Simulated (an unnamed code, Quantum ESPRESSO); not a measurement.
# CsCaF3: vibrational entropy S against temperature, fitted and tested on a withheld row

System: CsCaF3, 1 Cs, 1 Ca and 3 F in the cell, space group Pm-3m. Cell as run: a = 4.405, b = 4.405, c = 4.405 Å, angles 90.0, 90.0, 90.0°, 5 atoms.

Method: DFT LDA, scalar-relativistic, plane waves, GBRV ultrasoft pseudopotentials (Quantum ESPRESSO 7.5). Settings shared by all rows: cutoff 45 Ry, 4×4×4 k-mesh, fixed occupations, 2×2×2 q-mesh, acoustic sum rule “simple”, DOS mesh 10×10×10. QE GBRV and the unnamed code, PAW differ by 1.4 cm⁻¹ in the root mean square and by 3.3 cm⁻¹ at most, 0.7 % of the highest mode compared (acoustic modes at Γ left out; ph.x's values are those before the sum rule); the two use different potentials, and the cell was not relaxed for the second set. These are harmonic frequencies at zero temperature: anharmonic shifts and linewidths and thermal expansion are left out. Spin-orbit coupling is left out, which can matter for the heavy elements here. The q mesh stands for a supercell only 8.8 Å across, so branches between the solved wavevectors are rough. The structure comes from a database and need not be the phase that is stable at ambient conditions.

Harmonic thermodynamic functions per atom, summed over the density of states scaled to three modes an atom; melting is ignored.

Computed values, one withheld:

```tsv
temperature (K)	vibrational entropy S (J/mol-atom/K)
0	0.00
50	4.20
100	11.97
200	24.26
300	?
400	39.70
500	45.02
600	49.42
700	53.18
800	56.46
900	59.36
1000	61.96
```

Fit the rows given and predict the vibrational entropy S at temperature = 300 K.

**Law.** At high temperature the harmonic entropy is S = 3R [ln(T/θ₀) + 1] + b/T², with kθ₀ the geometric mean of ħω, so S − 3R ln T is a straight line in 1/T² (3R = 24.943 J/(mol K), T in K). Only rows from 300 K up are used. In symbols, S − 3R ln T = c0 + c1 (10⁴/T²), with vibrational entropy S in J/mol-atom/K.

**Fit.** Least squares on 7 rows: the means are 0.026951 for 10⁴/T² and -110.149 for S − 3R ln T; the sums about the means are Sxx = 0.00210642 and Sxy = 0.023972. So c1 = Sxy/Sxx = 11.3804 and c0 = -110.149 − c1 × 0.026951 = -110.456.

```tsv
temperature (K)	10⁴/T²	S − 3R ln T	computed	fit	computed − fit
400	0.0625	-109.7475	39.70	39.703	-0.003
500	0.04	-109.9935	45.02	45.013	0.007
600	0.027778	-110.1412	49.42	49.421	-0.001
700	0.020408	-110.2262	53.18	53.182	-0.002
800	0.015625	-110.2769	56.46	56.459	0.001
900	0.012346	-110.3149	59.36	59.359	0.001
1000	0.01	-110.3429	61.96	61.961	-0.001
```

The intercept is 3R (1 − ln θ₀), so θ₀ = exp(1 − c0/3R) = 228 K, or 158 cm⁻¹.

**Prediction.** At temperature = 300 K, 10⁴/T² = 0.11111, the fit gives S − 3R ln T = -109.1915, so the law predicts 33.080 J/mol-atom/K. The computed value is 33.04 J/mol-atom/K, 0.040 below the prediction (0.1 % of it). The row lies beyond the fitted rows, so this is an extrapolation.

So the prediction fails: the law follows the fitted rows but not this one.

Measured cost of this study's runs, whether or not they are used above (LDA, CsCaF3, 5 atoms, k-mesh 4×4×4, cutoff 45 Ry), on shared hosts:

| program | run | q-mesh | hardware | wall time |
| --- | --- | --- | --- | --- |
| Quantum ESPRESSO's pw.x | SCF | – | 8 MPI ranks of Arm Neoverse V1 | 5.6 s |
| Quantum ESPRESSO's ph.x | phonons by linear response | 2×2×2 | 8 MPI ranks of Arm Neoverse V1 | 12 min |
| Quantum ESPRESSO's matdyn.x | phonon density of states | 2×2×2 | 1 thread of Arm Neoverse V1 | 7.9 s |

Each time is that of one step. Some steps read the files of earlier runs, which need not all be listed here.

[Host names and launcher messages were left out of these logs when they were recorded.]

[Logs are printed without paths, hosts, clocks, repeated set-up lines and the standing remarks that a program may print on its own settings, such as how far it seeks lower states.]

[Hosts, paths, dates, database ids (printed as entryN), source tags and the programs' standing remarks are cut or masked in the printed files.]
